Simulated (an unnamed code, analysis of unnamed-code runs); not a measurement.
# V_Cl in Li2ZnCl4 (Fd-3m), charge +1

How does the lattice of Li2ZnCl4 (Fd-3m) respond to V_Cl at charge +1, and which states lie at the filling edge? The model is a cell of 56 host atoms with 1 Cl taken out.

Program: the unnamed code. Level of theory: plane-wave PAW DFT, PBEsol; relaxation and single points of a defect supercell at fixed charge in a uniform background. Results are calculated unless marked as measured.

### Step 1. Starting point

The cell holds 55 atoms: 16 Li, 8 Zn and 31 Cl. Cell: a = 10.232 Å, b = 10.232 Å, c = 10.232 Å, α = 90.0°, β = 90.0°, γ = 90.0°. It derives from Li2ZnCl4 (space group Fd-3m). Nearest the centre at fractional (0.378, 0.622, 0.622): Zn22 at 2.28 Å, Li12 at 2.52 Å, Li6 at 2.52 Å, Li1 at 2.52 Å, Cl50 at 3.52 Å, Cl55 at 3.52 Å, Cl32 at 3.52 Å, Cl40 at 3.62 Å. The cell carries charge +1.

The host's dielectric constants go in as inputs: 3.24 for the electrons alone, 8.04 with the ions, from a response run on this crystal (DFPT, PBEsol) at that run's own cell.

The cell's shortest repeat is 10.2 Å.

### Step 2. Relaxing the atoms, PBEsol

Each atom starts 0.05 Å or so off its site in a random direction: a symmetric start keeps its symmetry, and would miss off-centre moves and Jahn–Teller distortions. Forces are taken at the zone centre alone. The cell holds 1 electron fewer than the neutral one, with a uniform background that keeps it neutral on the whole.

Input file qp1.relax_smeared/input.yaml:

```yaml
crystal:
  lattice:
    - [10.23227833, 0.0, 0.0]
    - [0.0, 10.23227833, 0.0]
    - [0.0, 0.0, 10.23227833]
  atoms:
    - { symbol: Li, position: [0.375, 0.375, 0.625] }
    - { symbol: Li, position: [0.375, 0.875, 0.125] }
    - { symbol: Li, position: [0.875, 0.375, 0.125] }
    - { symbol: Li, position: [0.875, 0.875, 0.625] }
    - { symbol: Li, position: [0.375, 0.125, 0.875] }
    - { symbol: Li, position: [0.375, 0.625, 0.375] }
    - { symbol: Li, position: [0.875, 0.125, 0.375] }
    - { symbol: Li, position: [0.875, 0.625, 0.875] }
    - { symbol: Li, position: [0.125, 0.125, 0.625] }
    - { symbol: Li, position: [0.125, 0.625, 0.125] }
    - { symbol: Li, position: [0.625, 0.125, 0.125] }
    - { symbol: Li, position: [0.625, 0.625, 0.625] }
    - { symbol: Li, position: [0.125, 0.375, 0.875] }
    - { symbol: Li, position: [0.125, 0.875, 0.375] }
    - { symbol: Li, position: [0.625, 0.375, 0.375] }
    - { symbol: Li, position: [0.625, 0.875, 0.875] }
    - { symbol: Zn, position: [0.0, 0.0, 0.0] }
    - { symbol: Zn, position: [0.0, 0.5, 0.5] }
    - { symbol: Zn, position: [0.5, 0.0, 0.5] }
    - { symbol: Zn, position: [0.5, 0.5, 0.0] }
    - { symbol: Zn, position: [0.25, 0.25, 0.25] }
    - { symbol: Zn, position: [0.25, 0.75, 0.75] }
    - { symbol: Zn, position: [0.75, 0.25, 0.75] }
    - { symbol: Zn, position: [0.75, 0.75, 0.25] }
    - { symbol: Cl, position: [0.37837204, 0.12162796, 0.12162796] }
    - { symbol: Cl, position: [0.37837204, 0.62162796, 0.62162796] }
    - { symbol: Cl, position: [0.87837204, 0.12162796, 0.62162796] }
    - { symbol: Cl, position: [0.87837204, 0.62162796, 0.12162796] }
    - { symbol: Cl, position: [0.37162796, 0.37162796, 0.87162796] }
    - { symbol: Cl, position: [0.37162796, 0.87162796, 0.37162796] }
    - { symbol: Cl, position: [0.87162796, 0.37162796, 0.37162796] }
    - { symbol: Cl, position: [0.87162796, 0.87162796, 0.87162796] }
    - { symbol: Cl, position: [0.37837204, 0.37837204, 0.37837204] }
    - { symbol: Cl, position: [0.37837204, 0.87837204, 0.87837204] }
    - { symbol: Cl, position: [0.87837204, 0.37837204, 0.87837204] }
    - { symbol: Cl, position: [0.87837204, 0.87837204, 0.37837204] }
    - { symbol: Cl, position: [0.37162796, 0.12837204, 0.62837204] }
    - { symbol: Cl, position: [0.37162796, 0.62837204, 0.12837204] }
    - { symbol: Cl, position: [0.87162796, 0.12837204, 0.12837204] }
    - { symbol: Cl, position: [0.87162796, 0.62837204, 0.62837204] }
    - { symbol: Cl, position: [0.12837204, 0.37162796, 0.62837204] }
    - { symbol: Cl, position: [0.12837204, 0.87162796, 0.12837204] }
    - { symbol: Cl, position: [0.62837204, 0.37162796, 0.12837204] }
    - { symbol: Cl, position: [0.62837204, 0.87162796, 0.62837204] }
    - { symbol: Cl, position: [0.12837204, 0.12837204, 0.87162796] }
    - { symbol: Cl, position: [0.12837204, 0.62837204, 0.37162796] }
    - { symbol: Cl, position: [0.62837204, 0.12837204, 0.37162796] }
    - { symbol: Cl, position: [0.62837204, 0.62837204, 0.87162796] }
    - { symbol: Cl, position: [0.12162796, 0.37837204, 0.12162796] }
    - { symbol: Cl, position: [0.12162796, 0.87837204, 0.62162796] }
    - { symbol: Cl, position: [0.62162796, 0.37837204, 0.62162796] }
    - { symbol: Cl, position: [0.62162796, 0.87837204, 0.12162796] }
    - { symbol: Cl, position: [0.12162796, 0.12162796, 0.37837204] }
    - { symbol: Cl, position: [0.12162796, 0.62162796, 0.87837204] }
    - { symbol: Cl, position: [0.62162796, 0.12162796, 0.87837204] }
    - { symbol: Cl, position: [0.62162796, 0.62162796, 0.37837204] }
  supercell: [1, 1, 1]
  defects: [{ vacancy: 25 }]
total_charge: 1
basis:
  ecutwfc: 420
  xc_grid: 2
hamiltonian:
  xc: pbesol
  pseudopotentials: { kind: paw, paw: { folder: soft_1 }, xc_functional: pbe }
kpoints:
  mp_grid: { grid: [1, 1, 1] }
scf:
  occupations: { method: fermi_dirac, width: 0.01 }
  max_iter: 60
output:
  forces: true
  charged_corrections: { epsilon: 3.24, static_epsilon: 8.04 }
relax:
  f_tol: 0.01
  max_steps: 80
  random_displacement: { amplitude: 0.05, seed: 410 }
checkpoint:
  write: "../qp1.relax_smeared.run"
  compress: false
  write_wavefunctions: true
  write_every: 100000
```

The run is started by

```console
$ dft run input.yaml --threads 4 --pin off --max-ram 7536MiB --backend cpu --events-out ev --progress --plain --runs-dir out
```

Numbers of over 12 decimals in the logs are rounded to 6 here.

The program printed:

```text
[... repeated set-up lines and file paths are left out, and long positions are rounded to six places ...]
Engine: dft, aarch64-unknown-linux-gnu
Pseudopotentials: kind: paw
Pseudopotential: Li, paw, valence charge 3, recommended cutoff 420 eV (normal), soft_1/Li.paw
Pseudopotential: Zn, paw, valence charge 12, recommended cutoff 420 eV (normal), soft_1/Zn.paw
Pseudopotential: Cl, paw, valence charge 7, recommended cutoff 420 eV (normal), soft_1/Cl.paw
Functional definition: PBEsol
  exchange = pbesol_x
  correlation = pbesol_c
Crystal: 55 atoms, lattice volume = 1071.315 Å³
Basis set: ecut = 420 eV, 20863 PW (Γ), exchange–correlation on 144×144×144 points (8 copies of the dense FFT grid, shifted against one another)
Bands: 235, of which v1, the nominal top of the filled ones, is band 180 counted from 1 (179 counted from 0)
Symmetry: 1 space group operations
k-points: 1
Non-local potential: Li, projectors of the file, l = 0: 3, l = 1: 2, l = 2: 1
Non-local potential: Zn, projectors of the file, l = 0: 2, l = 1: 2, l = 2: 3, l = 3: 1
Non-local potential: Cl, projectors of the file, l = 0: 2, l = 1: 2, l = 2: 1
PAW form: soft (Blöchl's): semilocal exchange-correlation on the pseudo side does not see the compensation charge
PAW frozen core: Zn, regenerated for the run's functional, and the local potential with it (the file was generated under x = pbe(κ = 0.804, μ = 0.219515), c = pbe(β = 0.066725))
PAW frozen core: Cl, regenerated for the run's functional, and the local potential with it (the file was generated under x = pbe(κ = 0.804, μ = 0.219515), c = pbe(β = 0.066725))
PAW one-centre angular grid: Li, 110 points (default); XC on 64 Gauss nodes
PAW one-centre angular grid: Zn, 590 points (default); XC on 64 Gauss nodes
PAW one-centre angular grid: Cl, 110 points (default); XC on 64 Gauss nodes
Initial density: superposition of atomic densities (chi_scale 0.1, normalization cell, long waves kept (reshape's long-wave potential 0.24 eV rms))
Initial wavefunctions: pseudopotential atomic-orbital guess
Functional: x = pbesol(κ = 0.804, μ = 0.123457), c = pbesol(β = 0.046)
SCF iter   1: F=—  HF=-62485.888476 eV  |F-HF|=—  |Δ(HF+E_count)|=         —  Δρ=8.92e-2  dr2=5.33e1  ethr=3.10e-3  ⟨swp⟩=7.0  Hψ=1125  notcnv=0  defer=43
preconditioner: auto → Resta (q_TF=auto, 2.275 Å⁻¹)  ε∞=3.3  [insulator: Δε(μ)=2.474 eV  Ē_g=13.662 eV  σ=0.010 eV  W_gap=1.00  n_scr=202 (ndim 8)  ℏωp=20.5 eV  f_vac=0.003  D(μ)=0.00/eV (n_scr^D=0)  ε∞_Penn≈3.3]
SCF iter   2: F=—  HF=-62468.271386 eV  |F-HF|=—  |Δ(HF+E_count)|=    1.76e1  Δρ=1.40e-2  dr2=2.33e0  ethr=3.10e-3  ⟨swp⟩=4.0  Hψ=595  notcnv=0  defer=46
SCF iter   3: F=—  HF=-62466.455057 eV  |F-HF|=—  |Δ(HF+E_count)|=    1.82e0  Δρ=1.15e-2  dr2=1.51e0  ethr=6.47e-4  ⟨swp⟩=2.0  Hψ=331  notcnv=0  defer=46
SCF iter   4: F=—  HF=-62466.354661 eV  |F-HF|=—  |Δ(HF+E_count)|=   1.00e-1  Δρ=5.77e-3  dr2=2.31e-1  ethr=4.20e-4  ⟨swp⟩=2.0  Hψ=408  notcnv=0  defer=51
SCF iter   5: F=—  HF=-62466.473892 eV  |F-HF|=—  |Δ(HF+E_count)|=   1.19e-1  Δρ=1.80e-3  dr2=4.81e-2  ethr=6.42e-5  ⟨swp⟩=3.0  Hψ=412  notcnv=0  defer=51
SCF iter   6: F=—  HF=-62466.468918 eV  |F-HF|=—  |Δ(HF+E_count)|=   4.97e-3  Δρ=1.28e-3  dr2=1.08e-2  ethr=1.34e-5  ⟨swp⟩=3.0  Hψ=320  notcnv=0  defer=51
SCF iter   7: F=—  HF=-62466.469645 eV  |F-HF|=—  |Δ(HF+E_count)|=   7.27e-4  Δρ=5.35e-4  dr2=1.82e-3  ethr=2.99e-6  ⟨swp⟩=3.0  Hψ=325  notcnv=0  defer=51
SCF iter   8: F=—  HF=-62466.471824 eV  |F-HF|=—  |Δ(HF+E_count)|=   2.18e-3  Δρ=4.45e-4  dr2=1.09e-3  ethr=5.06e-7  ⟨swp⟩=3.0  Hψ=322  notcnv=0  defer=51
SCF iter   9: F=—  HF=-62466.471768 eV  |F-HF|=—  |Δ(HF+E_count)|=   5.60e-5  Δρ=2.99e-5  dr2=1.80e-5  ethr=3.02e-7  ⟨swp⟩=4.0  Hψ=424  notcnv=0  defer=46
SCF iter  10: F=—  HF=-62466.471816 eV  |F-HF|=—  |Δ(HF+E_count)|=   4.77e-5  Δρ=1.41e-5  dr2=2.84e-6  ethr=5.00e-9  ⟨swp⟩=2.0  Hψ=356  notcnv=0  defer=46
SCF iter  11: F=-62466.471819 eV  HF=-62466.471820 eV  |F-HF|=1.65e-6  |Δ(HF+E_count)|=   4.26e-6  Δρ=1.58e-5  dr2=1.49e-6  ethr=6.94e-10  ⟨swp⟩=5.0  Hψ=734  notcnv=0
SCF 1 converged in 11 iterations: F = -62466.471819 eV  dr2 = 1.49e-6
  greatest PAW one-centre occupation: 1.000 electrons in one spin orbital (limit 2), on the Li atom at site 13 (counted from 0), in its partial waves of l = 0
relax step   1: F+E_penalty+E_count = -62466.47181872 eV  Δ(F+E_penalty+E_count) = +0.000e0 eV  max|allowed force component| = 1.346e0 eV/Å  Δτ_max = 0.0000 Å  (11 SCF iters, dr2 threshold 2.50e-6 eV, accepted)
[... the SCF cycles and remarks between the steps are left out from here to the last step ...]
relax step   2: F+E_penalty+E_count = -62467.14218766 eV  Δ(F+E_penalty+E_count) = -6.704e-1 eV  max|allowed force component| = 8.781e-1 eV/Å  Δτ_max = 0.1946 Å  (7 SCF iters, dr2 threshold 1.00e-4 eV, accepted)
relax step   3: F+E_penalty+E_count = -62467.45526875 eV  Δ(F+E_penalty+E_count) = -3.131e-1 eV  max|allowed force component| = 3.807e-1 eV/Å  Δτ_max = 0.1947 Å  (7 SCF iters, dr2 threshold 4.82e-5 eV, accepted)
relax step   4: F+E_penalty+E_count = -62467.60134297 eV  Δ(F+E_penalty+E_count) = -1.461e-1 eV  max|allowed force component| = 2.318e-1 eV/Å  Δτ_max = 0.1949 Å  (6 SCF iters, dr2 threshold 2.72e-5 eV, accepted)
relax step   5: F+E_penalty+E_count = -62467.67308090 eV  Δ(F+E_penalty+E_count) = -7.174e-2 eV  max|allowed force component| = 1.014e-1 eV/Å  Δτ_max = 0.1949 Å  (7 SCF iters, dr2 threshold 1.01e-5 eV, accepted)
relax step   6: F+E_penalty+E_count = -62467.69190679 eV  Δ(F+E_penalty+E_count) = -1.883e-2 eV  max|allowed force component| = 2.560e-2 eV/Å  Δτ_max = 0.1473 Å  (7 SCF iters, dr2 threshold 1.97e-6 eV, accepted)
relax step   7: F+E_penalty+E_count = -62467.69293086 eV  Δ(F+E_penalty+E_count) = -1.024e-3 eV  max|allowed force component| = 2.258e-2 eV/Å  Δτ_max = 0.0367 Å  (7 SCF iters, accepted)
SCF iter   1: F=—  HF=-62467.692157 eV  |F-HF|=—  |Δ(HF+E_count)|=         —  Δρ=3.69e-4  dr2=8.42e-4  ethr=9.65e-6  ⟨swp⟩=6.0  Hψ=584  notcnv=0  defer=46
SCF iter   2: F=—  HF=-62467.692128 eV  |F-HF|=—  |Δ(HF+E_count)|=   2.90e-5  Δρ=1.94e-4  dr2=2.36e-4  ethr=2.34e-7  ⟨swp⟩=2.0  Hψ=338  notcnv=0  defer=46
SCF iter   3: F=—  HF=-62467.692110 eV  |F-HF|=—  |Δ(HF+E_count)|=   1.75e-5  Δρ=2.63e-5  dr2=8.00e-6  ethr=6.55e-8  ⟨swp⟩=2.0  Hψ=317  notcnv=0  defer=46
SCF iter   4: F=—  HF=-62467.693511 eV  |F-HF|=—  |Δ(HF+E_count)|=   1.40e-3  Δρ=2.25e-5  dr2=3.16e-6  ethr=2.22e-9  ⟨swp⟩=2.0  Hψ=369  notcnv=0  defer=46
SCF iter   5: F=—  HF=-62467.693510 eV  |F-HF|=—  |Δ(HF+E_count)|=   1.01e-6  Δρ=8.40e-6  dr2=6.59e-7  ethr=8.78e-10  ⟨swp⟩=2.0  Hψ=322  notcnv=0  defer=46
SCF iter   6: F=-62467.693510 eV  HF=-62467.693510 eV  |F-HF|=1.53e-8  |Δ(HF+E_count)|=   2.01e-7  Δρ=2.38e-6  dr2=6.92e-8  ethr=2.78e-11  ⟨swp⟩=3.0  Hψ=873  notcnv=0
SCF 8 converged in 6 iterations: F = -62467.693510 eV  dr2 = 6.92e-8
relax step   8: F+E_penalty+E_count = -62467.69350990 eV  Δ(F+E_penalty+E_count) = -5.790e-4 eV  max|allowed force component| = 3.072e-3 eV/Å  Δτ_max = 0.0076 Å  (6 SCF iters, accepted)
NSCF: frozen V_eff on 1 k-points
the band table was solved once a step of the walk had ended and its energy, with any forces and stress, was formed, with the checks that follow a solve (1213 applications of the Hamiltonian). They found nothing against the state; [...]
SCF converged after 6 iterations
Free energy (F): -62467.693510 eV
Harris-Foulkes:  -62467.693510 eV  (|F-HF|=1.53e-8)
Internal energy: -62467.693510 eV  (E = F + TS)
E sigma→0 (E₀):  -62467.693510 eV
Fermi energy:    4.042576 eV
--- Per-component energies (eV) ---
  E_band       = -2160.862212
  E_kinetic    = 6167.406922
  E_local      = -28810.350079  (includes V_loc(G=0)·N_el)
  E_nonlocal   = 7260.128104
  E_hartree    = 10574.005993
  E_xc         = -4054.252618
  E_vxc        = -4182.831013  (∫ρ·V_xc dr)
  E_paw        = -35148.624537  (= ΣΔE_a)
  E_vpaw       = -3743.233057  (= ΣTr[D̂ρ^β])
  E_aug_tail   = 0.005416  (compensation charges beyond the density's cutoff)
  E_ewald      = -18464.822955
  E_core_change = 8.810245  (= ΣΔE_core)
  E_smearing   = -0.000000  (= −TS)
  E_closure    = -0.000000  (closes the sum)
  E_deformation_potential = 10.555929  (in the stress; not in F)
  Σ components = -62467.693510   (vs F -62467.693510, Δ=0.00e0)
--- Forces (eV/Å), atoms counted from 1 ---
  atom   1  Li     0.00027392    -0.00006733    -0.00028816
  atom   2  Li     0.00012352     0.00030348     0.00307017
  [... 3 atoms left out ...]
  atom   6  Li     0.00056368    -0.00030727    -0.00026752
  [... 5 atoms left out ...]
  atom  12  Li     0.00005744    -0.00014197    -0.00077374
  [... 9 atoms left out ...]
  atom  22  Zn    -0.00042111     0.00061125     0.00082462
  [... 5 atoms left out ...]
  atom  28  Cl     0.00014342    -0.00035530     0.00058062
  [... 3 atoms left out ...]
  atom  32  Cl    -0.00014338    -0.00047999    -0.00050832
  [... 7 atoms left out ...]
  atom  40  Cl    -0.00052124    -0.00034914     0.00026737
  [... 4 atoms left out ...]
  atom  45  Cl    -0.00057145     0.00020287    -0.00051530
  [... 4 atoms left out ...]
  atom  50  Cl     0.00039386    -0.00025815    -0.00003633
  [... 4 atoms left out ...]
  atom  55  Cl     0.00043342     0.00025382    -0.00050576
  max |Σ_I F_I| component: 1.26e-4 eV/Å
--- Charged-cell corrections in eV (Makov–Payne, q = +1.000 e, ε = 8.040) ---
  F (periodic)     = -62467.693510  (uncorrected; the corrections below are reported, never added to it)
  E_corr1          = +0.248312  (monopole, q²α_M/2εL)
  F Makov-Payne    = -62467.445198  (F + E_corr1; no measured alignment; for a localised charge, not one spread in a band: unchecked)
  no potential alignment in this run, which stands beside a crystal: run the host's input off dft write-host-input, and read the two finished runs by dft place-levels (neither reads a slab, a wire or a sheet, whose cell leaves a vacuum)
--- Band table (eV) ---
  k-point 0: bands = ["-40.9088", "-40.9085", "-40.9085", "-40.8820", [... 227 left out ...] "11.6899", "11.6992", "11.7418", "11.7420"]
--- Relaxed structure (8 steps of the walk, 8 accepted, 0 SCFs on fresh bases) ---
  F+E_penalty+E_count = -62467.69350990 eV   max|allowed force component| = 3.072e-3 eV/Å
  atoms:
    - { symbol: Li, position: [0.381512, 0.343608, 0.617975] }
    - { symbol: Li, position: [0.378078, 0.879103, 0.130028] }
    [... 3 atoms left out ...]
    - { symbol: Li, position: [0.381482, 0.618024, 0.343606] }
    [... 5 atoms left out ...]
    - { symbol: Li, position: [0.655904, 0.617989, 0.618025] }
    [... 9 atoms left out ...]
    - { symbol: Zn, position: [0.194723, 0.804805, 0.804715] }
    [... 5 atoms left out ...]
    - { symbol: Cl, position: [0.371246, 0.373853, 0.862676] }
    [... 3 atoms left out ...]
    - { symbol: Cl, position: [0.378480, 0.380655, 0.380615] }
    [... 7 atoms left out ...]
    - { symbol: Cl, position: [0.136805, 0.373826, 0.628215] }
    [... 4 atoms left out ...]
    - { symbol: Cl, position: [0.136799, 0.628275, 0.373793] }
    [... 4 atoms left out ...]
    - { symbol: Cl, position: [0.618871, 0.380644, 0.621006] }
    [... 4 atoms left out ...]
    - { symbol: Cl, position: [0.618861, 0.621045, 0.380633] }
```

Elapsed: 51 s, on 4 threads of Arm Neoverse V1, shared host; peak memory 1.1 GiB; 3.2 min of CPU time.

Step by step:

```csv
step,energy less that of the first step (eV),largest force component (eV/Å)
1,0.0000,1.3458
2,-0.6704,0.8781
3,-0.9834,0.3807
4,-1.1295,0.2318
5,-1.2013,0.1014
6,-1.2201,0.0256
7,-1.2211,0.0226
8,-1.2217,0.0031
```

The atoms that moved most (Å, from the sites as typed, ahead of the random displacement, the mean shift of all atoms taken out):

```csv
atom,dx,dy,dz,length
Zn22,-0.562,0.562,0.561,0.973
Li1,0.071,-0.320,-0.070,0.335
Li12,0.320,-0.071,-0.070,0.335
Li6,0.070,-0.070,-0.320,0.335
Cl36,-0.012,-0.130,0.013,0.131
Cl39,0.130,0.012,0.012,0.131
Cl37,-0.012,0.012,-0.130,0.131
Zn17,-0.057,0.057,0.057,0.099
```

The largest force component ends at 0.0031 eV/Å, within the tolerance of 0.01 eV/Å. The energy fell by 1.22 eV, counted from the randomly displaced start.

Neighbours of the ideal centre at the end:

```csv
atom,distance (Å)
Li12,2.840
Li1,2.845
Li6,2.845
Zn22,3.249
Cl50,3.484
Cl55,3.484
Cl32,3.487
Cl47,3.534
Cl43,3.535
Cl28,3.538
Cl29,3.539
Cl40,3.542
Cl45,3.542
```

(Part 1 of 2 ends here.)

[Logs are printed without paths, hosts, clocks, repeated set-up lines and the standing remarks that a program may print on its own settings, such as how far it seeks lower states.]

[Hosts, paths, dates, database ids (printed as entryN), source tags and the programs' standing remarks are cut or masked in the printed files.]

[A defect's name tells the site on which it was built; relaxed atoms can leave that site.]

[For some hosts the program warned that the k-mesh of the response run may be too coarse for force constants and the static dielectric constant; such warnings are not shown here.]
